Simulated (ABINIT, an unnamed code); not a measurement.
# CsH (Pm-3m): G0W0 on several meshes in ABINIT, part 2 of 2

Aim: the GW shift of CsH (Pm-3m) against the k mesh.

ABINIT 10.8.3.22 (patched build); LDA and many-body steps on it, plane waves. Known limits of the many-body steps: not at the basis limit; no spin-orbit coupling; coarse k mesh.

So far. Step 4 (4×4×4): The gap on the mesh goes from 2.30 eV to 4.26 eV, a correction of +1.96 eV. Step 5 (Empty states on the mesh, 2×2×2 mesh, 45 bands): On this mesh the gap is 2.297 eV.

## (6) Screening, 2×2×2 mesh, 41 bands, screening to 114.3 eV

This step: RPA screening on LDA, plane waves, norm-conserving pseudopotentials.

File run.abi:

```
acell 3*1.0 Angstrom
rprim 
  3.818408540000 0.000000000000 0.000000000000
  0.000000000000 3.818408540000 0.000000000000
  0.000000000000 0.000000000000 3.818408540000
ntypat 2
znucl 55 1
natom 2
typat 1 2
xred 
  0.000000000000 0.000000000000 0.000000000000
  0.500000000000 0.500000000000 0.500000000000
pp_dirpath "pseudos"
pseudos "Cs.upf, H.upf"
ecut 31
ngkpt 2 2 2
nshiftk 1
shiftk 0 0 0
kptopt 1
chksymbreak 0
istwfk *1
occopt 1
irdwfk 1
optdriver 3
nband 41
ecuteps 4.2
inclvkb 2
awtr 1
symchi 1
indata_prefix "in"
outdata_prefix "out"
tmpdata_prefix "tmp"
```

Launch:

```
$ abinit run.abi > log
```

Numbers of over 12 decimals in the logs are rounded to 6 here.

Log:

```text
.Version 10.8.3.22 of ABINIT. v10.8.2 released Aug 2026.

 Symmetries : space group Pm -3 m (#221); Bravais cP (primitive cubic)
[... echo of the input left out ...]
== DATASET  1 ==================================================================
-   mpi_nproc: 1, omp_nthreads: -1 (-1 if OMP is not activated)

--- !DatasetInfo
iteration_state: {dtset: 1, }
dimensions: {natom: 2, nkpt: 4, mband: 41, nsppol: 1, nspinor: 1, nspden: 1, mpw: 3136, }
cutoff_energies: {ecut:  31.0, pawecutdg:  -1.0, }
electrons: {nelect:   1.00000000E+01, charge:   0.00000000E+00, occopt:   1.00000000E+00, tsmear:   1.00000000E-02, }

 SCREENING: Calculation of the susceptibility and dielectric matrices

 Based on a program developped by R.W. Godby, V. Olevano, G. Onida, and L. Reining.
 Incorporated in ABINIT by V. Olevano, G.-M. Rignanese, and M. Torrent.
.Using double precision arithmetic ; gwpc =  8

[... cell and pseudopotentials left out ...]
--------------------------------------------------------------------------------

 ==== K-mesh for the wavefunctions ====
 Number of points in the irreducible wedge :     4
[... list of points left out ...]
 Together with 48 symmetry operations and time-reversal symmetry
 yields     8 points in the full Brillouin Zone.

 ==== Q-mesh for the screening function ====
 Number of points in the irreducible wedge :     4
[... list of points left out ...]
 Together with 48 symmetry operations and time-reversal symmetry
 yields     8 points in the full Brillouin Zone.

 setmesh: FFT mesh size selected  =    25x   25x   25
          total number of points  =        15625

 vcoul_init : cutoff-mode = AUXILIARY_FUNCTION
 q-points for optical limit:   1
     1)      0.000010    0.000020    0.000030

- screening: taking advantage of time-reversal symmetry
- Maximum band index for partially occupied states nbvw = 5
- Remaining bands to be divided among processors   nbcw = 36
- Number of bands treated by each node ~36

 Number of electrons calculated from density =   10.0000; Expected =   10.0000
 average of density, n =  0.026617
 r_s =    2.0777
 omega_plasma =   15.7374 [eV]

 calculating chi0 at frequencies [eV] :
  1    0.000000E+00    0.000000E+00
  2    0.000000E+00    1.573743E+01

--------------------------------------------------------------------------------
  q-point number  1        q = ( 0.000000, 0.000000, 0.000000) [r.l.u.]
--------------------------------------------------------------------------------
[... chi0 elements left out ...]
 For q-point:  0.000010 0.000020 0.000030
  dielectric constant =   7.5698
  dielectric constant without local fields =   8.6360

  Average fulfillment of the sum rule on Im[epsilon] for q-point    1 :     67.99  [%]
[... wings left out ...]
  q-point number  2        q = ( 0.500000, 0.000000, 0.000000) [r.l.u.]
--------------------------------------------------------------------------------
[... chi0 elements left out ...]
  Average fulfillment of the sum rule on Im[epsilon] for q-point    2 :     84.84  [%]

 [... 2 further q-points ...]
```

This step gave:

| Item | Value |
| --- | --- |
| ε∞ with local fields, on this mesh, along the program's q direction | 7.570 |
| the same without local fields | 8.636 |
| plasma frequency | 15.74 eV |
| plane waves in the screening matrix | 171 |

## (7) 2×2×2

This step: G0W0 on LDA, plane waves, norm-conserving pseudopotentials.

run.abi: that of step 6 with these lines changed.

```diff
@@ -23,8 +23,19 @@
 irdwfk 1
-optdriver 3
+optdriver 4
 nband 41
+gwcalctyp 0
+ecutsigx 31
+symsigma 1
+nkptgw 3
+kptgw 
+  0.5000000000 0.5000000000 0.5000000000
+  0.5000000000 0.0000000000 0.0000000000
+  0.0000000000 0.0000000000 0.0000000000
+bdgw 
+  2 8
+  3 7
+  2 7
 ecuteps 4.2
-inclvkb 2
-awtr 1
-symchi 1
+irdscr 1
+ppmodel 1
 indata_prefix "in"
```

Launch:

```
$ abinit run.abi > log
```

Log:

```text
.Version 10.8.3.22 of ABINIT. v10.8.2 released Aug 2026.

 Symmetries : space group Pm -3 m (#221); Bravais cP (primitive cubic)
[... echo of the input left out ...]
== DATASET  1 ==================================================================
-   mpi_nproc: 1, omp_nthreads: -1 (-1 if OMP is not activated)

--- !DatasetInfo
iteration_state: {dtset: 1, }
dimensions: {natom: 2, nkpt: 4, mband: 41, nsppol: 1, nspinor: 1, nspden: 1, mpw: 3136, }
cutoff_energies: {ecut:  31.0, pawecutdg:  -1.0, }
electrons: {nelect:   1.00000000E+01, charge:   0.00000000E+00, occopt:   1.00000000E+00, tsmear:   1.00000000E-02, }

 SIGMA: Calculation of the GW corrections

 Based on a program developped by R.W. Godby, V. Olevano, G. Onida, and L. Reining.
 Incorporated in ABINIT by V. Olevano, G.-M. Rignanese, and M. Torrent.
.Using double precision arithmetic ; gwpc =  8

[... cell and pseudopotentials left out ...]
--------------------------------------------------------------------------------

 ==== K-mesh for the wavefunctions ====
 Number of points in the irreducible wedge :     4
[... list of points left out ...]
 Together with 48 symmetry operations and time-reversal symmetry
 yields     8 points in the full Brillouin Zone.

 ==== Q-mesh for screening function ====
 Number of points in the irreducible wedge :     4
[... list of points left out ...]
 Together with 48 symmetry operations and time-reversal symmetry
 yields     8 points in the full Brillouin Zone.

 vcoul_init : cutoff-mode = AUXILIARY_FUNCTION
 q-points for optical limit:   1
     1)      0.000010    0.000020    0.000030
 setmesh: FFT mesh size selected  =    40x   40x   40
          total number of points  =        64000

 Number of electrons calculated from density =   10.0000; Expected =   10.0000
[...]
number of plane-waves for wavefunctions          3071
 number of bands                                    41
 number of q-points in IBZ                           4
 number of frequencies                               2
 number of real frequencies                          1
 number of imag frequencies                          1

 matrix elements of self-energy operator (all in [eV])

 Perturbative Calculation

--- !SelfEnergy_ee
iteration_state: {dtset: 1, }
kpoint     : [   0.500,    0.500,    0.500, ]
spin       : 1
KS_gap     :    2.488
QP_gap     :    3.914
Delta_QP_KS:    1.426
data: !SigmaeeData |
     Band     E0 <VxcDFT>   SigX SigC(E0)      Z dSigC/dE  Sig(E)    E-E0       E
        2  -6.265 -12.522 -16.786   3.095   0.762  -0.312 -13.413  -0.891  -7.155
        3  -6.265 -12.522 -16.786   3.095   0.762  -0.312 -13.413  -0.891  -7.155
        4  -6.265 -12.522 -16.786   3.095   0.762  -0.312 -13.413  -0.891  -7.155
[...]
--- !SelfEnergy_ee
iteration_state: {dtset: 1, }
kpoint     : [   0.500,    0.000,    0.000, ]
spin       : 1
KS_gap     :    2.559
QP_gap     :    4.035
Delta_QP_KS:    1.476
data: !SigmaeeData |
     Band     E0 <VxcDFT>   SigX SigC(E0)      Z dSigC/dE  Sig(E)    E-E0       E
[...]
--- !SelfEnergy_ee
iteration_state: {dtset: 1, }
kpoint     : [   0.000,    0.000,    0.000, ]
spin       : 1
KS_gap     :    5.220
QP_gap     :    6.789
Delta_QP_KS:    1.569
data: !SigmaeeData |
     Band     E0 <VxcDFT>   SigX SigC(E0)      Z dSigC/dE  Sig(E)    E-E0       E
[...]
6   5.759  -8.450  -3.545  -3.680   0.797  -0.254  -7.473   0.977   6.736
        7   5.759  -8.450  -3.545  -3.680   0.797  -0.254  -7.473   0.977   6.736

== END DATASET(S) ==============================================================
================================================================================

 -outvars: echo values of variables after computation  --------
           etotal      0.0000000000E+00
            nband          41
             nkpt           4
          spgroup         221
 [... the other variables as echoed above ...]

 Calculation completed.
```

This step gave:

- G0W0 gap on the points computed: 3.787 eV
- starting gap on the mesh: 2.297 eV
- k of the valence top: 0.5, 0.5, 0.5
- k of the conduction bottom: 0.5, 0, 0
- Z at the valence top: 0.757
- Z at the conduction bottom: 0.803
- least direct G0W0 gap on the computed points: 3.915 eV

Against G0W0 in ABINIT (4×4×4 mesh, 41 bands, screening to 114.3 eV, Godby-Needs plasmon pole), the gap moves by −0.474 eV.

## (8) Side by side

```tsv
run	mesh	bands	screening cutoff (eV)	DFT gap (eV)	gap on the mesh (eV)	direct (eV)	ε∞ used
4×4×4	4×4×4	41	114.3	2.297	4.261	4.402	3.83
2×2×2	2×2×2	41	114.3	2.297	3.787	3.915	7.57
```

## (9) Outcome

```yaml
4x4x4: 4.261 eV
2x2x2: 3.787 eV
known_limits: not at the basis limit; no spin-orbit coupling; coarse k mesh
```

**Reading.** 2×2×2: −0.474 eV against 4×4×4. Bands and cutoff are finite, so the gap is not at the basis limit. The miss can reach some tenths of an eV and take either sign; the mesh is an error of its own. In the G0W0 runs levels were corrected at 3 k points alone, so a gap called «on the mesh» is the least over those, and an edge elsewhere would be missed. The 4×4×4 mesh is coarse for this cell, which bears on the long-range parts of exchange and screening. The many-body steps are scalar-relativistic: spin-orbit coupling is not in them.

[Paths, hosts, dates, memory and timing lines, banners, echoed tables and standing remarks are left out of the program output.]

[Logs are printed without paths, hosts, clocks, repeated set-up lines and the standing remarks that a program may print on its own settings, such as how far it seeks lower states.]

[Runs of the session that timed out or met a known fault of the program may be left out.]

[Hosts, paths, dates, database ids (printed as entryN), source tags and the programs' standing remarks are cut or masked in the printed files.]

[G0W0 gaps are taken among the corrected bands and points alone; a level outside them can change the order at an edge.]

[Where the unnamed code stands beside ABINIT at settings called matched, ABINIT's density can come from a denser mesh and the files from another edition; pairs whose starting gaps differed by over 0.03 eV were left out, so agreement reads better than it is.]
